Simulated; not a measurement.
## ZrSe2 (model structure): convergence and level of theory in optics

Settings are changed, step by step, from a base run on ZrSe2 (model structure). The structure is a model built here, which may or may not match a known phase.

Calculated with an electronic-structure code; DFT, PBE, plane-wave PAW, default files, scalar-relativistic, independent-particle optical response without local fields.

Report form: the programs' logs are mostly left out.

**1. The structure**

The cell holds 3 atoms: 1 Zr and 2 Se. Its edges and angles: a = 3.655 Å, b = 3.655 Å, c = 30.136 Å, α = 90.0°, β = 90.0°, γ = 120.0°. All Ti replaced by Zr in a single layer of TiSe2. Vacuum lies along c. The height across the vacuum is the one that the program set for its solve, not the one typed.

As a file:

```cif
data_structure
_symmetry_space_group_name_H-M 'P 1'
_symmetry_Int_Tables_number 1
_cell_length_a 3.6553
_cell_length_b 3.6553
_cell_length_c 30.1357
_cell_angle_alpha 90.000
_cell_angle_beta 90.000
_cell_angle_gamma 120.000
_cell_volume 348.71
loop_
_atom_site_label
_atom_site_type_symbol
_atom_site_fract_x
_atom_site_fract_y
_atom_site_fract_z
_atom_site_occupancy
Zr1 Zr 0.33333 0.66667 0.31631 1
Se2 Se 0.00000 0.00000 0.36887 1
Se3 Se 0.66667 0.33333 0.26375 1
```

**2. Relaxation**

The structure was built or cut out here, so it is relaxed before any spectrum is computed.

This step: DFT, PBE, plane-wave PAW, default files, scalar-relativistic, relaxation.

input.yaml reads:

```yaml
crystal:
  lattice:
    - [3.65534, 0.0, 0.0]
    - [-1.82767, 3.1656173, 0.0]
    - [0.0, 0.0, 19.0644416]
  atoms:
    - { symbol: Zr, position: [0.33333333, 0.66666667, 0.5] }
    - { symbol: Se, position: [0.0, 0.0, 0.58308312] }
    - { symbol: Se, position: [0.66666667, 0.33333333, 0.41691688] }
  periodic: [true, true, false]
kpoints:
  mp_grid: { grid: [8, 8, 1] }
scf:
  occupations: { method: fermi_dirac, width: 0.05 }
hamiltonian:
  xc: pbe
  pseudopotentials: { kind: paw }
output:
  forces: true
  stress: true
relax:
  f_tol: 0.02
  max_steps: 50
  cell: {}
```

The run is started by

```bash
$ dft run input.yaml --threads 4 --pin off --max-ram 8192MiB --backend cpu --events-out ev --progress --plain --runs-dir out
```

Elapsed: 5.4 s, on 4 threads of AMD EPYC 9R45, shared host; peak memory 0.79 GiB; 17 s of CPU time.

With the open boundary the program solves in a cell lengthened to 30.1 Å along the normal; volumes below are of that cell.

Step by step:

```csv
step,energy less that of the first step (eV),largest force component (eV/Å),volume (Å³)
1,0.0000,0.7093,348.71
2,-0.0388,0.9389,374.39
3,-0.1339,0.0038,382.47
4,-0.1371,0.0036,377.60
5,-0.1371,0.0002,377.05
6*,-0.1378,0.0003,377.05
```

Relaxation steps marked * repeat the geometry before them on a plane-wave basis chosen anew for their cell, so energy and pressure can jump there.

The run keeps the 12 symmetry operations that it works with, so distortions that break them were not tested.

```csv
cell as run,before,after,change
a (Å),3.655,3.801,+4.0 %
b (Å),3.655,3.801,+4.0 %
```

The relaxed structure:

```
Zr Se
1.0
     3.80095    0.00000    0.00000
    -1.90048    3.29172    0.00000
     0.00000    0.00000   30.13573
Zr Se
1 2
Direct
  0.33333 0.66667 0.31631
  0.00000 0.00000 0.36877
  0.66667 0.33333 0.26385
```

The relaxation ends with a largest force component of 3.0e-4 eV/Å.

**3. Spectrum**

The spectrum is a sum over vertical transitions between filled and empty bands at the fixed density, so many empty bands are needed.

This step: DFT, PBE, plane-wave PAW, default files, scalar-relativistic, independent-particle optical response without local fields.

input.yaml reads:

```yaml
crystal:
  lattice:
    - [3.8009539186, 0.0, 0.0]
    - [-1.9004769593, 3.2917226521, 0.0]
    - [0.0, 0.0, 18.16]
  atoms:
    - { symbol: Zr, position: [0.3333333333, 0.6666666667, 0.5] }
    - { symbol: Se, position: [0.0, 0.0, 0.5870583617] }
    - { symbol: Se, position: [0.6666666667, 0.3333333333, 0.4129416383] }
kpoints:
  mp_grid: { grid: [8, 8, 1] }
scf:
  occupations: { method: fixed }
hamiltonian:
  xc: pbe
  pseudopotentials: { kind: paw }
output:
  optics:
    e_range: [0, 20]
    de: 0.05
    sigma: 0.1
    nscf_kmesh: { grid: [15, 15, 1] }
    bands: { spectra_wanted_up_to: 20 }
```

Run time: 14 s. Hardware: 4 threads; peak memory 1.5 GiB; 52 s of CPU time.

Numbers from this step:

* static polarisability along x: 7.584 Å
* onset (0.5 % absorbance, or the direct gap if higher): 1.126 eV
* strongest absorbance peak: 1.796 eV
* peak absorbance: 19.52 %
* least direct gap on the mesh: 1.126 eV
* bands summed: 96
* spectra valid up to: 25.92 eV
* program's estimate of the k-sum error in Im epsilon: 0.06 %
* electrons in the f-sum: 22.88

The absorbance of the free sheet, E ∥ x or y has structure finer than the step of the table below, so its rows give means over 1 eV, whole bins alone (the curve runs from 0 to 20 eV). Peaks (eV: height): 1.8: 19.5, 4.3: 16.5, 5.7: 16.1, 8.3: 13.6, 9.4: 11.4, 11.2: 10.6, 11.9: 9.98.

Absorbance of the free sheet, E ∥ x or y against photon energy; means over each step:

photon energy (eV), absorbance of the free sheet, E ∥ x or y (%) and a bar:
```
        1        1.6 
        2       10.7 #####################
        3        3.0 ####
        4        9.7 ##################
        5       15.0 ##############################
        6       11.4 ######################
        7        7.0 ############
        8        9.1 #################
        9        9.1 #################
       10        8.0 ##############
       11        8.5 ################
       12        8.3 ###############
       13        6.5 ###########
       14        4.9 ########
       15        4.1 ######
       16        2.6 ###
       17        2.1 #
       18        1.9 #
       19        1.4
```

**4. Functional PBEsol**

Another local or semilocal functional on the same cell shows how much of the result is the choice of functional.

This step: DFT, PBEsol, plane-wave PAW, default files, scalar-relativistic, independent-particle optical response without local fields.

Changes to input.yaml since step 3:

```diff
@@ -14,3 +14,3 @@
 hamiltonian:
-  xc: pbe
+  xc: pbesol
   pseudopotentials: { kind: paw }
```

It took 13 s on 4 threads; peak memory 1.5 GiB; 51 s of CPU time.

Numbers from this step:

| Item | Value |
| --- | --- |
| static polarisability along x | 7.927 Å |
| onset (0.5 % absorbance, or the direct gap if higher) | 1.089 eV |
| strongest absorbance peak | 1.760 eV |
| peak absorbance | 19.73 % |
| least direct gap on the mesh | 1.089 eV |
| spectra valid up to | 25.91 eV |
| electrons in the f-sum | 22.89 |

The absorbance of the free sheet has structure finer than the step of the table below, so its rows give means over 1 eV, whole bins alone (the curve runs from 0 to 20 eV). Peaks (eV: height): base run 1.8: 19.5, 4.3: 16.5, 5.7: 16.1, 8.3: 13.6, 9.4: 11.4, 11.2: 10.6, 11.9: 9.98; functional PBEsol 1.8: 19.7, 4.3: 16.5, 5.7: 16.1, 8.3: 13.5, 9.4: 11.2, 11.2: 10.8.

The runs together. The absorbance of the free sheet by photon energy; means over each step:

```csv
photon energy (eV),base run (%),functional PBEsol (%)
1,1.57,1.90
2,10.7,10.7
3,2.99,3.05
4,9.65,9.75
5,15.0,15.0
6,11.4,11.5
7,7.02,7.31
8,9.14,9.45
9,9.15,9.16
10,7.96,7.70
11,8.51,8.45
12,8.28,8.03
13,6.48,6.33
14,4.94,4.87
15,4.11,4.00
16,2.59,2.49
17,2.07,2.02
18,1.90,1.88
19,1.40,1.39
```

The static polarisability goes from 7.58 to 7.93 Å, the least direct gap goes from 1.13 to 1.09 eV, the onset goes from 1.13 to 1.09 eV and the strongest peak goes from 1.80 to 1.76 eV, at about the same cost.

**5. Sum at the mesh points, 14×14×1**

Without k·p interpolation the sum runs over the mesh points alone, as most programs do it; it is cheaper and noisier.

This step: DFT, PBE, plane-wave PAW, default files, scalar-relativistic, independent-particle optical response without local fields.

Changes to input.yaml since step 4:

```diff
@@ -14,3 +14,3 @@
 hamiltonian:
-  xc: pbesol
+  xc: pbe
   pseudopotentials: { kind: paw }
@@ -21,3 +21,4 @@
     sigma: 0.1
-    nscf_kmesh: { grid: [15, 15, 1] }
+    nscf_kmesh: { grid: [14, 14, 1] }
+    kdotp_interpolation: "off"
     bands: { spectra_wanted_up_to: 20 }
```

Run time: 5.1 s. Hardware: 4 threads; peak memory 0.88 GiB.

Numbers from this step:

| Property | Result |
| --- | --- |
| static polarisability along x | 7.733 Å |
| least direct gap on the mesh | 1.126 eV |
| spectra valid up to | 25.92 eV |

The sum runs over mesh points 0.14 Å⁻¹ apart with no interpolation, so peaks are partly noise of the mesh and static values carry its error.

The absorbance of the free sheet has structure finer than the step of the table below, so its rows give means over 1 eV, whole bins alone (the curve runs from 0 to 20 eV). Peaks (eV: height): base run 1.8: 19.5, 4.3: 16.5, 5.7: 16.1, 8.3: 13.6, 9.4: 11.4, 11.2: 10.6, 11.9: 9.98; sum at the mesh points, 14×14×1 1.8: 18.0, 2.2: 15.0, 4.5: 16.9, 5.1: 18.7, 5.7: 18.4, 6.0: 14.6, 9.6: 14.2.

The runs together. The absorbance of the free sheet by photon energy; means over each step:

```csv
photon energy (eV),base run (%),"sum at the mesh points, 14×14×1 (%)"
1,1.57,1.89
2,10.7,10.8
3,2.99,2.65
4,9.65,9.60
5,15.0,15.0
6,11.4,11.4
7,7.02,6.93
8,9.14,9.15
9,9.15,8.86
10,7.96,8.16
11,8.51,8.64
12,8.28,8.28
13,6.48,6.30
14,4.94,5.00
15,4.11,4.14
16,2.59,2.59
17,2.07,2.07
18,1.90,1.92
19,1.40,1.39
```

The static polarisability goes from 7.58 to 7.73 Å and the least direct gap stays at 1.13 eV, in 37 % of the base run's time.

**6. A changed input**

In this try the input is made faulty on purpose, to show what that does.

Changes to input.yaml since step 5:

```diff
@@ -13,2 +13,4 @@
   occupations: { method: fixed }
+  max_iter: 2
+  convergence: { accept_max_iter: true }
 hamiltonian:
@@ -21,4 +23,3 @@
     sigma: 0.1
-    nscf_kmesh: { grid: [14, 14, 1] }
-    kdotp_interpolation: "off"
+    nscf_kmesh: { grid: [15, 15, 1] }
     bands: { spectra_wanted_up_to: 20 }
```

The job ended after 13 s (4 threads; peak memory 1.5 GiB).

The run stopped without converging, so none of its numbers is a property of the system.

The fault put into the input: a ground state stopped after two or three iterations (scf.convergence = {"accept_max_iter": true}).

The base run's input doesn't have this fault.

**7. Open boundary along the normal**

A sheet's results per area should not hang on the cell's height; this step tests that.

Changes to input.yaml since step 6:

```diff
@@ -9,2 +9,3 @@
     - { symbol: Se, position: [0.6666666667, 0.3333333333, 0.4129416383] }
+  periodic: [true, true, false]
 kpoints:
@@ -13,4 +14,2 @@
   occupations: { method: fixed }
-  max_iter: 2
-  convergence: { accept_max_iter: true }
 hamiltonian:
```

Wall time 28 s (4 threads); peak memory 1.7 GiB; 1.8 min of CPU time.

This step gave:

```
static polarisability along x                         : 7.583 Å
onset (0.5 % absorbance, or the direct gap if higher) : 1.126 eV
strongest absorbance peak                             : 1.796 eV
peak absorbance                                       : 19.52 %
bands summed                                          : 128
spectra valid up to                                   : 27.27 eV
electrons in the f-sum                                : 23.01
```

The absorbance of the free sheet has structure finer than the step of the table below, so its rows give means over 0.5 eV, whole bins alone (the curve runs from 0 to 20 eV). Peaks (eV: height): base run 1.80: 19.5, 4.35: 16.5, 5.70: 16.1, 8.30: 13.6, 9.45: 11.4, 11.15: 10.6, 11.95: 9.98; open boundary along the normal 1.80: 19.5, 4.35: 16.5, 5.70: 16.1, 8.30: 13.6, 9.40: 11.3, 11.15: 10.8.

The runs together. Absorbance of the free sheet against photon energy; means over each step:

```csv
photon energy (eV),base run (%),open boundary along the normal (%)
0.5,0,0
1.0,0.883,0.883
1.5,9.00,9.00
2.0,12.4,12.4
2.5,3.83,3.83
3.0,2.47,2.47
3.5,5.30,5.30
4.0,8.32,8.32
4.5,14.9,14.9
5.0,15.5,15.5
5.5,14.6,14.6
6.0,12.0,11.9
6.5,6.89,6.90
7.0,6.78,6.93
7.5,7.16,7.10
8.0,8.97,8.93
8.5,10.3,10.2
9.0,8.48,8.67
9.5,9.93,9.91
10.0,8.05,8.00
10.5,6.88,6.98
11.0,9.45,9.19
11.5,8.01,8.43
12.0,9.18,8.54
12.5,7.11,7.84
13.0,6.73,6.19
13.5,5.01,5.09
14.0,4.66,4.77
14.5,5.55,5.81
15.0,4.09,3.66
15.5,2.38,2.47
16.0,2.68,2.73
16.5,2.70,2.70
17.0,1.89,1.93
17.5,1.94,1.94
18.0,1.94,1.86
18.5,1.68,1.69
19.0,1.37,1.40
19.5,1.27,1.42
```

The static polarisability stays at 7.58 Å, the least direct gap stays at 1.13 eV, the onset stays at 1.13 eV and the strongest peak stays at 1.80 eV, at 2.1 times the base run's time.

**8. Spin-orbit coupling**

Spin-orbit coupling splits p, d and f bands, most on heavy atoms, and doubles the states to solve for.

This step: DFT, PBE, plane-wave PAW, default files, with spin-orbit coupling, independent-particle optical response without local fields.

Changes to input.yaml since step 7:

```diff
@@ -9,3 +9,2 @@
     - { symbol: Se, position: [0.6666666667, 0.3333333333, 0.4129416383] }
-  periodic: [true, true, false]
 kpoints:
@@ -16,3 +15,6 @@
   xc: pbe
-  pseudopotentials: { kind: paw }
+  pseudopotentials: { kind: paw_fr }
+magnetization:
+  noncollinear: true
+  spin_orbit: true
 output:
```

Elapsed: 3.3 min, on 4 threads; peak memory 2.7 GiB; 9 min of CPU time.

This step gave:

| Item | Value |
| --- | --- |
| static polarisability along x | 7.696 Å |
| onset (0.5 % absorbance, or the direct gap if higher) | 0.9665 eV |
| strongest absorbance peak | 1.644 eV |
| peak absorbance | 17.33 % |
| least direct gap on the mesh | 0.9665 eV |
| bands summed | 192 |
| spectra valid up to | 25.76 eV |
| electrons in the f-sum | 22.88 |

The absorbance of the free sheet has structure finer than the step of the table below, so its rows give means over 0.5 eV, whole bins alone (the curve runs from 0 to 20 eV). Peaks (eV: height): base run 1.80: 19.5, 4.35: 16.5, 5.70: 16.1, 8.30: 13.6, 9.45: 11.4, 11.15: 10.6, 11.95: 9.98; spin-orbit coupling 1.65: 17.3, 5.05: 16.0, 5.70: 16.2, 8.35: 13.5, 9.45: 11.3, 11.15: 10.2, 11.85: 9.68.

The runs together. Absorbance of the free sheet against photon energy; means over each step:

```csv
photon energy (eV),base run (%),spin-orbit coupling (%)
0.5,0,8.2e-5
1.0,0.883,1.09
1.5,9.00,9.90
2.0,12.4,11.2
2.5,3.83,4.14
3.0,2.47,2.61
3.5,5.30,5.38
4.0,8.32,9.02
4.5,14.9,14.3
5.0,15.5,15.2
5.5,14.6,14.9
6.0,12.0,11.6
6.5,6.89,7.00
7.0,6.78,6.98
7.5,7.16,7.06
8.0,8.97,8.93
8.5,10.3,10.3
9.0,8.48,8.53
9.5,9.93,9.92
10.0,8.05,8.06
10.5,6.88,6.97
11.0,9.45,9.20
11.5,8.01,8.14
12.0,9.18,8.99
12.5,7.11,7.24
13.0,6.73,6.74
13.5,5.01,5.02
14.0,4.66,4.71
14.5,5.55,5.54
15.0,4.09,4.10
15.5,2.38,2.41
16.0,2.68,2.68
16.5,2.70,2.71
17.0,1.89,1.90
17.5,1.94,1.95
18.0,1.94,1.96
18.5,1.68,1.67
19.0,1.37,1.39
19.5,1.27,1.27
```

The static polarisability goes from 7.58 to 7.70 Å, the least direct gap goes from 1.13 to 0.966 eV, the onset goes from 1.13 to 0.966 eV and the strongest peak goes from 1.80 to 1.64 eV, at 14 times the base run's time.

**9. The ladder**

Missteps, static runs and runs along another axis are left out of this table.

Times are for 4 threads of AMD EPYC 9R45, shared host. The runs compared:

```csv
no.,run,least direct gap on the mesh (eV),static polarisability along x (Å),time,memory (GiB)
1,spectrum,1.126,7.584,14 s,1.5
2,functional PBEsol,1.089,7.927,13 s,1.5
3,"sum at the mesh points, 14×14×1 (k not converged)",1.126,7.733,5.1 s,0.88
4,open boundary along the normal,1.126,7.583,28 s,1.7
5,spin-orbit coupling,0.9665,7.696,3.3 min,2.7
```

**10. Results**

| Property | Result |
| --- | --- |
| static polarisability along x | 7.58 Å |
| onset (0.5 % absorbance, or the direct gap if higher) | 1.13 eV |
| strongest absorbance peak | 1.80 eV |
| peak absorbance | 19.5 % |

What this shows: The static polarisability, missteps apart, moves most in “functional PBEsol” (+5 %), “sum at the mesh points, 14×14×1” (+2 %) and “spin-orbit coupling” (+1 %). It changes by under 1 % in “open boundary along the normal”. Lines 0.1 eV wide carry a tail of absorption under the direct gap, past the threshold already at 1.05 eV. Across the runs of step 9 the least direct gap on the mesh runs from 0.966 eV (spin-orbit coupling) to 1.13 eV (open boundary along the normal), while the wall time spans a factor of 38. Excitons and phonon-assisted transitions are missing, and so are local fields; PBE gaps are as a rule too small, which pulls the onset down and the polarisability up. In the base run ε includes the program's bounded estimate of what the bands above those summed add. In the base run the cell is 18.2 Å high, and the in-plane polarisability is (ε − 1) times that height over 4π; a run in another cell uses its own height.

[Logs are printed without paths, hosts, clocks, repeated set-up lines and the standing remarks that a program may print on its own settings, such as how far it seeks lower states.]

[Hosts, paths, dates, database ids (printed as entryN), source tags and the programs' standing remarks are cut or masked in the printed files.]
